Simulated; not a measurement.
# Te2Mo (layers cut from the bulk crystal): band gap by G0W0 on PBEsol

How far does one-shot GW move the PBEsol gap of Te2Mo (layers cut from the bulk crystal)?

Program: an electronic-structure code. Level of theory: PBEsol, then G0W0 on it, plane waves, PAW. Results are calculated unless marked as measured.

## 1. Starting point

The cell holds 6 atoms: 4 Te and 2 Mo. Its edges and angles: a = 3.518 Å, b = 3.518 Å, c = 48.400 Å, α = 90.0°, β = 90.0°, γ = 120.0°. It derives from Te2Mo. Regions: layer 1, 3 atoms (2 Te and 1 Mo); layer 2, 3 atoms (2 Te and 1 Mo). Vacuum lies along c.

The start is a generated structure, not a measured one. At the settings of the band run the largest force is still 0.12 eV/Å. Spin-orbit coupling is left out unless a step names it. The default PAW set here is soft_2. Its files were made with PBE. The Coulomb interaction is cut off across the vacuum.

## 2. Relaxing the structure

The structure is relaxed first.

This step: DFT, PBEsol-D3(BJ), plane waves, PAW.

input.yaml reads:

```yaml
crystal:
  lattice:
    - [3.5182, 0.0, 0.0]
    - [-1.7591, 3.0468505756, 0.0]
    - [0.0, 0.0, 48.4]
  atoms:
    - { symbol: Te, position: [0.33333333, 0.66666667, 0.3905786247] }
    - { symbol: Mo, position: [0.66666667, 0.33333333, 0.4278223112] }
    - { symbol: Te, position: [0.33333333, 0.66666667, 0.4650659977] }
    - { symbol: Te, position: [0.66666667, 0.33333333, 0.5349340023] }
    - { symbol: Mo, position: [0.33333333, 0.66666667, 0.5721776888] }
    - { symbol: Te, position: [0.66666667, 0.33333333, 0.6094213753] }
  periodic: [true, true, false]
kpoints:
  mp_grid: { grid: [9, 9, 1] }
hamiltonian:
  xc: pbesol
  dispersion: d3bj
scf:
  occupations: { method: fermi_dirac, width: 0.02 }
relax:
  f_tol: 0.01
  max_steps: 100
  cell: {}
```

Launch:

```bash
> dft run input.yaml --threads 32 --pin off --max-ram 129024MiB --backend cuda --events-out ev --progress --plain --runs-dir out --devices 1 --max-vram 157GiB  # rebuilt from the run's record
```

Numbers of over 12 decimals in the logs are rounded to 6 here.

The log of the run:

```text
The last accepted step is kept in <dir> (removed where the run ends without a failure and the disk answers)
GPUs: using 1 of 1 available (devices: 1).
Engine: dft, aarch64-unknown-linux-gnu
Pseudopotentials: kind: paw
Pseudopotential: Te, paw, valence charge 16, recommended cutoff 420 eV (normal), Te.paw
Pseudopotential: Mo, paw, valence charge 14, recommended cutoff 420 eV (normal), Mo.paw
Functional definition: PBEsol
  exchange = pbesol_x
  correlation = pbesol_c
[...]
Crystal: 6 atoms, lattice volume = 518.820 Å³
Basis set: ecut = 420 eV, 10115 PW (Γ), exchange–correlation on 48×48×648 points (8 copies of the dense FFT grid, shifted against one another)
Bands: 56, of which v1, the nominal top of the filled ones, is band 46 counted from 1 (45 counted from 0)
Symmetry: 12 space group operations
Space group: P-3m1 (ITA 164), of the structure as read, at distance tolerance 8.0e-5 Å
k-points: 12 of 81
Non-local potential: Te, projectors of the file, l = 0: 2, l = 1: 2, l = 2: 2, l = 3: 2
Non-local potential: Mo, projectors of the file, l = 0: 3, l = 1: 2, l = 2: 2, l = 3: 1
PAW form: soft (Blöchl's): semilocal exchange-correlation on the pseudo side does not see the compensation charge
PAW frozen core: Te, regenerated for the run's functional, and the local potential with it (the file was generated under x = pbe(κ = 0.804, μ = 0.219515), c = pbe(β = 0.066725))
PAW frozen core: Mo, regenerated for the run's functional, and the local potential with it (the file was generated under x = pbe(κ = 0.804, μ = 0.219515), c = pbe(β = 0.066725))
PAW one-centre angular grid: Te, 590 points (default); XC on 64 Gauss nodes
PAW one-centre angular grid: Mo, 590 points (default); XC on 64 Gauss nodes
Initial density: superposition of atomic densities (neutral atoms: chi_scale 0, normalization atom), corrected by the library's trained network
Initial wavefunctions: pseudopotential atomic-orbital guess
[...]
Functional: x = pbesol(κ = 0.804, μ = 0.123457), c = pbesol(β = 0.046)
SCF iter   1: F=—  HF=-37405.185160 eV  |F-HF|=—  |Δ(HF+E_count)|=         —  Δρ=3.04e-3  dr2=1.01e-1  ethr=1.77e-3  ⟨swp⟩=17.2  Hψ=4399  notcnv=0  defer=1
preconditioner: auto → Resta (q_TF=auto, 2.045 Å⁻¹)  ε∞=2.8  [insulator: Δε(μ)=0.995 eV  Ē_g=7.346 eV  σ=0.020 eV  W_gap=1.00  n_scr=30 (ndim 8)  ℏωp=9.8 eV  f_vac=0.700  D(μ)=0.00/eV (n_scr^D=0)  ε∞_Penn≈2.8  vacuum switching on, ρ_ref=3.9e-3 e/Å³]
SCF iter   2: F=—  HF=-37405.196327 eV  |F-HF|=—  |Δ(HF+E_count)|=   1.12e-2  Δρ=2.21e-3  dr2=2.06e-1  ethr=1.10e-4  ⟨swp⟩=4.4  Hψ=1562  notcnv=0  defer=36
[...]
SCF iter   9: F=-37405.184194 eV  HF=-37405.184194 eV  |F-HF|=5.32e-9  |Δ(HF+E_count)|=   2.20e-7  Δρ=1.72e-6  dr2=3.16e-8  ethr=1.09e-10  ⟨swp⟩=7.0  Hψ=2817  notcnv=0
SCF 1 converged in 9 iterations: F = -37405.184194 eV  dr2 = 3.16e-8
  greatest PAW one-centre occupation: 0.999 electrons in one spin orbital (limit 2), on the Mo atom at site 4 (counted from 0), in its partial waves of l = 0
relax step   1: F+E_penalty+E_count = -37405.18419369 eV  Δ(F+E_penalty+E_count) = +0.000e0 eV  max|allowed force component| = 2.492e-1 eV/Å  Δτ_max = 0.0000 Å  P = -5.988 N/m  Ω = 518.820 Å³  fix = [c, alpha, beta]  reactions: c +0.000 N/m  (9 SCF iters, dr2 threshold 1.00e-7 eV, accepted)
[...]
Crystal: 6 atoms, lattice volume = 483.250 Å³
Basis set: ecut = 420 eV, 9485 PW (Γ), exchange–correlation on 48×48×648 points (8 copies of the dense FFT grid, shifted against one another)
[...]
iter 1 solved again at ethr=4.45e-4 eV; its pass at ethr=3.10e-3 eV (dr2=4.10e-1 eV) is discarded
SCF iter   1: F=—  HF=-37405.383099 eV  |F-HF|=—  |Δ(HF+E_count)|=         —  Δρ=8.76e-3  dr2=4.12e-1  ethr=4.45e-4  ⟨swp⟩=3.2  Hψ=4573  notcnv=0  defer=1
preconditioner: auto → Resta (q_TF=auto, 2.069 Å⁻¹)  ε∞=2.7  [insulator: Δε(μ)=0.758 eV  Ē_g=7.711 eV  σ=0.020 eV  W_gap=1.00  n_scr=30 (ndim 8)  ℏωp=10.1 eV  f_vac=0.705  D(μ)=0.00/eV (n_scr^D=0)  ε∞_Penn≈2.7  vacuum switching on, ρ_ref=4.3e-3 e/Å³]
SCF iter   2: F=—  HF=-37405.325049 eV  |F-HF|=—  |Δ(HF+E_count)|=   5.80e-2  Δρ=4.75e-3  dr2=3.24e-1  ethr=4.45e-4  ⟨swp⟩=4.5  Hψ=1279  notcnv=0  defer=2
[...]
SCF 2 converged in 10 iterations: F = -37405.289493 eV  dr2 = 2.06e-7
[...]
SCF 3 converged in 8 iterations: F = -37405.302887 eV  dr2 = 1.64e-7
[...]
SCF 4 converged in 9 iterations: F = -37405.318338 eV  dr2 = 7.05e-8
[...]
SCF 5 converged in 8 iterations: F = -37405.318608 eV  dr2 = 7.83e-8
[...]
SCF 6 converged in 7 iterations: F = -37405.319079 eV  dr2 = 2.17e-8
[...]
iter 1 solved again at ethr=7.98e-8 eV; its pass at ethr=3.10e-3 eV (dr2=7.34e-5 eV) is discarded
SCF iter   1: F=—  HF=-37405.317148 eV  |F-HF|=—  |Δ(HF+E_count)|=         —  Δρ=2.99e-5  dr2=6.42e-7  ethr=7.98e-8  ⟨swp⟩=7.4  Hψ=7709  notcnv=0
[...]
SCF iter   2: F=—  HF=-37405.317761 eV  |F-HF|=—  |Δ(HF+E_count)|=   6.13e-4  Δρ=1.49e-5  dr2=2.27e-7  ethr=6.98e-10  ⟨swp⟩=4.8  Hψ=1919  notcnv=0
SCF iter   3: F=—  HF=-37405.317761 eV  |F-HF|=—  |Δ(HF+E_count)|=   2.25e-7  Δρ=7.16e-6  dr2=9.39e-7  ethr=2.47e-10  ⟨swp⟩=2.8  Hψ=1333  notcnv=0  recentre
SCF iter   4: F=—  HF=-37405.317761 eV  |F-HF|=—  |Δ(HF+E_count)|=   8.69e-8  Δρ=2.63e-6  dr2=1.67e-8  ethr=2.47e-10  ⟨swp⟩=3.1  Hψ=1117  notcnv=0
[...]
SCF iter   6: F=—  HF=-37405.317761 eV  |F-HF|=—  |Δ(HF+E_count)|=  8.44e-10  Δρ=2.66e-7  dr2=2.90e-10  ethr=1.81e-11  ⟨swp⟩=2.9  Hψ=972  notcnv=0
SCF iter   7: F=—  HF=-37405.317761 eV  |F-HF|=—  |Δ(HF+E_count)|=   1.03e-9  Δρ=6.17e-8  dr2=3.41e-11  ethr=1.00e-12  ⟨swp⟩=3.9  Hψ=1415  notcnv=0
SCF iter   8: F=-37405.317761 eV  HF=-37405.317761 eV  |F-HF|=1.60e-10  |Δ(HF+E_count)|=  1.02e-10  Δρ=2.63e-8  dr2=3.97e-12  ethr=1.00e-12  ⟨swp⟩=13.0  Hψ=4343  notcnv=0
SCF 7 converged in 8 iterations: F = -37405.317761 eV  dr2 = 3.97e-12
relax step   7: F+E_penalty+E_count = -37405.31776085 eV  Δ(F+E_penalty+E_count) = +1.318e-3 eV  max|allowed force component| = 1.203e-3 eV/Å  Δτ_max = 0.0000 Å  P = +0.010 N/m  Ω = 495.698 Å³  fix = [c, alpha, beta]  reactions: c +0.000 N/m  stress off target by 9.54e-3 N/m on what of the cell is left free  SCF on the basis re-selected at this cell (its energy is not comparable with the rows above)  (8 SCF iters)
basis re-selected at this cell: Δ(F+E_penalty+E_count) = +1.318e-3 eV, ΔP = +0.001 N/m vs the last step (what re-selecting the basis moved, of the pressure what is left beyond the Pulay correction that the steps carried, after the strain that the cell walked since its last selection, with what the two solves' SCF thresholds leave and, on support functions, any second-order correction that the steps lacked; it is no m [...]
SCF converged after 8 iterations
Free energy (F): -37405.317761 eV
Harris-Foulkes:  -37405.317761 eV  (|F-HF|=1.60e-10)
Internal energy: -37405.317761 eV  (E = F + TS)
E sigma→0 (E₀):  -37405.317761 eV
Fermi energy:    -4.234389 eV
--- Per-component energies (eV) ---
  E_band       = -2725.545486
  E_kinetic    = 1616.019528
  E_local      = -592833.863869  (includes V_loc(G=0)·N_el)
  E_nonlocal   = -938.903555
  E_hartree    = 296062.575882
  E_xc         = -862.736423
  E_vxc        = -879.530818  (∫ρ·V_xc dr)
  E_paw        = -24628.897306  (= ΣΔE_a)
  E_vpaw       = -1814.418652  (= ΣTr[D̂ρ^β])
  E_aug_tail   = -0.000629  (compensation charges beyond the density's cutoff)
  E_ewald      = 284181.326363
  E_disp       = -2.755610  (pairwise vdW)
  E_core_change = 1.917859  (= ΣΔE_core)
  E_smearing   = -0.000000  (= −TS)
  E_closure    = 0.000000  (closes the sum)
  Σ components = -37405.317761   (vs F -37405.317761, Δ=0.00e0)
--- Forces (eV/Å), atoms counted from 1 ---
  atom   1  Te     0.00000000    -0.00000000     0.00114675
  atom   2  Mo     0.00000000     0.00000000    -0.00078897
  atom   3  Te     0.00000000    -0.00000000     0.00120346
  atom   4  Te    -0.00000000     0.00000000    -0.00120346
  atom   5  Mo     0.00000000    -0.00000000     0.00078897
  atom   6  Te    -0.00000000     0.00000000    -0.00114675
  max |Σ_I F_I| component: 9.25e-18 eV/Å
--- 2D stress c σ (N/m, compression-positive) ---
        0.009539       0.000000      -0.000000
        0.000000       0.009539       0.000000
       -0.000000       0.000000       0.000000
  P = ½ c Tr σ = 0.0095 N/m
--- Band table (eV; the first three rows and the last of 12) ---
[... rows of the band table ...]
  ° read free of the cell's end (the report's vacuum.weakly_bound_levels)
--- Relaxed structure (6 steps of the walk, 6 accepted, 1 SCFs on fresh bases) ---
  F+E_penalty+E_count = -37405.31776085 eV   max|allowed force component| = 1.203e-3 eV/Å   (the final SCF, on the basis selected at the relaxed cell)
  cell:  # Å, volume = 495.6979 Å³
    - [3.438908, 0.0, 0]
    - [-1.719454, 2.978181, 0]
    - [0, 0, 48.4]
  atoms:
    - { symbol: Te, position: [0.333333, 0.666667, 0.393593] }
    - { symbol: Mo, position: [0.666667, 0.333333, 0.431080] }
    - { symbol: Te, position: [0.333333, 0.666667, 0.468642] }
    - { symbol: Te, position: [0.666667, 0.333333, 0.531358] }
    - { symbol: Mo, position: [0.333333, 0.666667, 0.568920] }
    - { symbol: Te, position: [0.666667, 0.333333, 0.606407] }
```

Elapsed: 3.5 s, on 1 × NVIDIA GB200 with 32 threads of Arm Neoverse V2, shared host; peak memory 1.3 GiB; 21 s of CPU time.

The steps of the relaxation:

| step | energy less that of the first step (eV) | largest force component (eV/Å) | volume (Å³) |
| --- | --- | --- | --- |
| 1 | 0.0000 | 0.2492 | 518.82 |
| 2 | -0.1053 | 0.2175 | 483.25 |
| 3 | -0.1187 | 0.2007 | 500.67 |
| 4 | -0.1341 | 0.0390 | 495.91 |
| 5 | -0.1344 | 0.0568 | 495.32 |
| 6 | -0.1349 | 0.0013 | 495.70 |
| 7* | -0.1336 | 0.0012 | 495.70 |

Relaxation steps marked * repeat the geometry before them on a plane-wave basis chosen anew for their cell, so energy and pressure can jump there.

The run keeps the 12 symmetry operations that it works with, so distortions that break them were not tested.

| cell as run | before | after | change |
| --- | --- | --- | --- |
| a (Å) | 3.518 | 3.439 | -2.3 % |
| b (Å) | 3.518 | 3.439 | -2.3 % |

The atoms that moved most (Å, along periodic axes as changes of fractional coordinates times the final cell, across vacuum about the mean position):

| atom | dx | dy | dz | length |
| --- | --- | --- | --- | --- |
| Te3 | 0.000 | 0.000 | 0.173 | 0.173 |
| Te4 | 0.000 | 0.000 | -0.173 | 0.173 |
| Mo2 | 0.000 | 0.000 | 0.158 | 0.158 |
| Mo5 | 0.000 | 0.000 | -0.158 | 0.158 |
| Te6 | 0.000 | 0.000 | -0.146 | 0.146 |
| Te1 | 0.000 | 0.000 | 0.146 | 0.146 |

Final coordinates:

```xyz
6
Lattice="3.4389 0.0000 0.0000 -1.7195 2.9782 0.0000 0.0000 0.0000 48.4000" Properties=species:S:1:pos:R:3
Te    0.0000    1.9855   19.0499
Mo    1.7195    0.9927   20.8643
Te    0.0000    1.9855   22.6823
Te    1.7195    0.9927   25.7177
Mo    0.0000    1.9855   27.5357
Te    1.7195    0.9927   29.3501
```

The program's warnings for this run: band table not solved further.

## 3. Bands along the symmetry lines

Levels along a band path and on the mesh show where this functional puts the band edges.

This step: DFT, PBEsol, plane waves, PAW.

The cell differs from the one that the last finished run ended in (c 48.400 → 43.800 Å).

input.yaml reads:

```yaml
crystal:
  lattice:
    - [3.4389077306, 0.0, 0.0]
    - [-1.7194538653, 2.978181456, 0.0]
    - [0.0, 0.0, 43.8]
  atoms:
    - { symbol: Te, position: [0.3333333333, 0.6666666667, 0.3824180727] }
    - { symbol: Mo, position: [0.6666666667, 0.3333333333, 0.4238418147] }
    - { symbol: Te, position: [0.3333333333, 0.6666666667, 0.4653490213] }
    - { symbol: Te, position: [0.6666666667, 0.3333333333, 0.5346509787] }
    - { symbol: Mo, position: [0.3333333333, 0.6666666667, 0.5761581853] }
    - { symbol: Te, position: [0.6666666667, 0.3333333333, 0.6175819273] }
  periodic: [true, true, false]
kpoints:
  mp_grid: { grid: [6, 6, 1] }
  band_path:
    path:
      - [0, 0, 0]
      - [0.5, 0, 0]
      - [0.3333333333333, 0.3333333333333, 0]
      - [0, 0, 0]
    npoints: 6
hamiltonian:
  xc: pbesol
scf:
  occupations: { method: fermi_dirac, width: 0.02 }
  n_extra_bands: 6
output:
  eigenvalues: true
  forces: true
  stress: true
```

The log of the run:

```text
[...]
GPUs: using 1 of 1 available (devices: 1).
[...]
device memory: the entry about to start is reckoned to put 12.7 GiB on a device that reports 182.5 GiB free (of which the cap on the GPU budget leaves the run 157.0 GiB)
GPU FFT provider: cuFFT
GPU libraries: cuBLAS 13.8.1, cuFFT 12.4.0, cuSOLVER 12.3.2
GPU matrix products: emulated (plane waves: as basis.precision tells), large ones in fixed point in workspaces of 1.00 GiB
Crystal: 6 atoms, lattice volume = 448.586 Å³
Basis set: ecut = 420 eV, 8715 PW (Γ), exchange–correlation on 48×48×600 points (8 copies of the dense FFT grid, shifted against one another)
Bands: 52, of which v1, the nominal top of the filled ones, is band 46 counted from 1 (45 counted from 0)
Symmetry: 12 space group operations
[...]
k-points: 7 of 36
[...]
GPU buffer pool allocated for 172800 grid points (all kernels)
GPU transforms: local potential and band sums: pruned to the plane-wave sphere, on 24×24×300
[...]
SCF iter   1: F=—  HF=-37402.568544 eV  |F-HF|=—  |Δ(HF+E_count)|=         —  Δρ=3.48e-3  dr2=1.16e-1  ethr=1.77e-3  ⟨swp⟩=15.6  Hψ=2245  notcnv=0
[...]
SCF iter  10: F=-37402.561593 eV  HF=-37402.561593 eV  |F-HF|=9.90e-9  |Δ(HF+E_count)|=   3.84e-8  Δρ=6.25e-7  dr2=5.26e-9  ethr=1.09e-10  ⟨swp⟩=14.7  Hψ=1989  notcnv=0
SCF 1 converged in 10 iterations: F = -37402.561593 eV  dr2 = 5.26e-9
[...]
NSCF: frozen V_eff on 19 k-points, pencils in batches of 32, up to order 232
SCF converged after 10 iterations
Free energy (F): -37402.561593 eV
[...]
Internal energy: -37402.561593 eV  (E = F + TS)
E sigma→0 (E₀):  -37402.561593 eV
Fermi energy:    -4.225872 eV
[...]
--- Forces (eV/Å), atoms counted from 1 ---
  atom   1  Te     0.00000000    -0.00000000    -0.11754624
  atom   2  Mo     0.00000000     0.00000000    -0.08534683
  atom   3  Te     0.00000000    -0.00000000    -0.03940940
  atom   4  Te     0.00000000     0.00000000     0.03940940
  atom   5  Mo     0.00000000    -0.00000000     0.08534683
  atom   6  Te    -0.00000000     0.00000000     0.11754624
  max |Σ_I F_I| component: 2.78e-17 eV/Å
--- 2D stress c σ (N/m, compression-positive) ---
        4.502576       0.000000       0.000000
       -0.000000       4.502576       0.000000
        0.000000       0.000000       0.000000
  P = ½ c Tr σ = 4.5026 N/m
--- Band table (eV; the first three rows and the last of 7) ---
[... rows of the band table ...]
  ° read free of the cell's end (the report's vacuum.weakly_bound_levels)
```

Run time: 1.7 s. Hardware: 1 × NVIDIA GB200 with 32 threads; peak memory 1.2 GiB; 4.5 s of CPU time.

This step gave:

```yaml
filled_bands: 46
gap: 0.7385 eV
valence_top_at: Γ
conduction_bottom_at: k = (0.222, 0.222, 0.000)
least_direct_gap: 1.260 eV
cell_height: 43.8 Å
thickness_between_outer_atoms: 10.30 Å
ionisation_potential_top_face: 4.585 eV
electron_affinity_top_face: 3.846 eV
```

Over mesh and path the gap is 0.738 eV, from k = Γ to k = (0.222, 0.222, 0.000). The least direct gap found is 1.260 eV, at k = (0.333, 0.333, 0.000). On the 6×6×1 mesh alone the same run gives 0.754 eV, so that mesh misses an edge of PBEsol: 0.754 − 0.738 = +0.016 eV.

The electronic bands at the labelled points (eV, zero at the top of the highest nominally filled band):

| point | band 43 | band 44 | band 45 | band 46 | band 47 | band 48 | band 49 | band 50 |
| --- | --- | --- | --- | --- | --- | --- | --- | --- |
| Γ | -1.08 | -1.05 | -1.05 | 0.00 | 2.98 | 2.98 | 3.16 | 3.16 |
| halfway | -1.27 | -1.21 | -1.14 | -1.08 | 1.17 | 1.46 | 1.89 | 2.00 |
| M | -1.18 | -1.16 | -0.56 | -0.27 | 1.33 | 1.38 | 1.48 | 1.76 |
| halfway | -2.21 | -1.93 | -0.62 | -0.39 | 1.24 | 1.35 | 1.67 | 1.92 |
| K | -2.12 | -2.12 | -0.46 | -0.23 | 1.03 | 1.03 | 1.06 | 1.79 |
| halfway | -1.21 | -1.16 | -0.90 | -0.75 | 0.75 | 1.23 | 1.59 | 1.70 |
| Γ | -1.08 | -1.05 | -1.05 | 0.00 | 2.98 | 2.98 | 3.16 | 3.16 |

The electronic bands as a text plot (rows in eV):

```
    3.0 |++                                                    ++
    2.8 |  +++                                             ++++
    2.5 |  +++                                             ++++
    2.3 |     ++++                                     ++++
    2.0 |     +++++++           ++++++     ++++
    1.7 |     ++++   +++++++++++  ++  +++++    ++++++++++++
    1.5 |         ++++++++++++++++++           ++++++++++++
    1.2 |         ++++++++++++  ++++++++   ++++++++++++
    1.0 |                             +++++++++
    0.7 |                                      ++++++++
    0.4 |
    0.2 |
   -0.1 |*****                                             ******
   -0.3 |     ****      ***********************
   -0.6 |            *******************   ********    ****
   -0.9 |            ***                       ****************
   -1.1 |************   ******                     **************
   -1.4 |     **************  **                           ****
   -1.6 |            ***        **             ****    ****
   -1.9 |               ****    ******     ****    ****
   -2.2 |                   ****  *************
   -2.4 |                         **
   -2.7 |                                      ****
   -2.9 |                           ***********
         Γ                   M           K                      Γ
```

(Part 1 of 2 ends here.)

[Paths, hosts, dates, memory and timing lines, banners, echoed tables and standing remarks are left out of the program output.]

[Logs are printed without paths, hosts, clocks, repeated set-up lines and the standing remarks that a program may print on its own settings, such as how far it seeks lower states.]

[Runs of the session that timed out or met a known fault of the program may be left out.]

[Cells called generated may have been cut or substituted from an entry of the Crystallography Open Database or the Materials Project.]

[Hosts, paths, dates, database ids (printed as entryN), source tags and the programs' standing remarks are cut or masked in the printed files.]
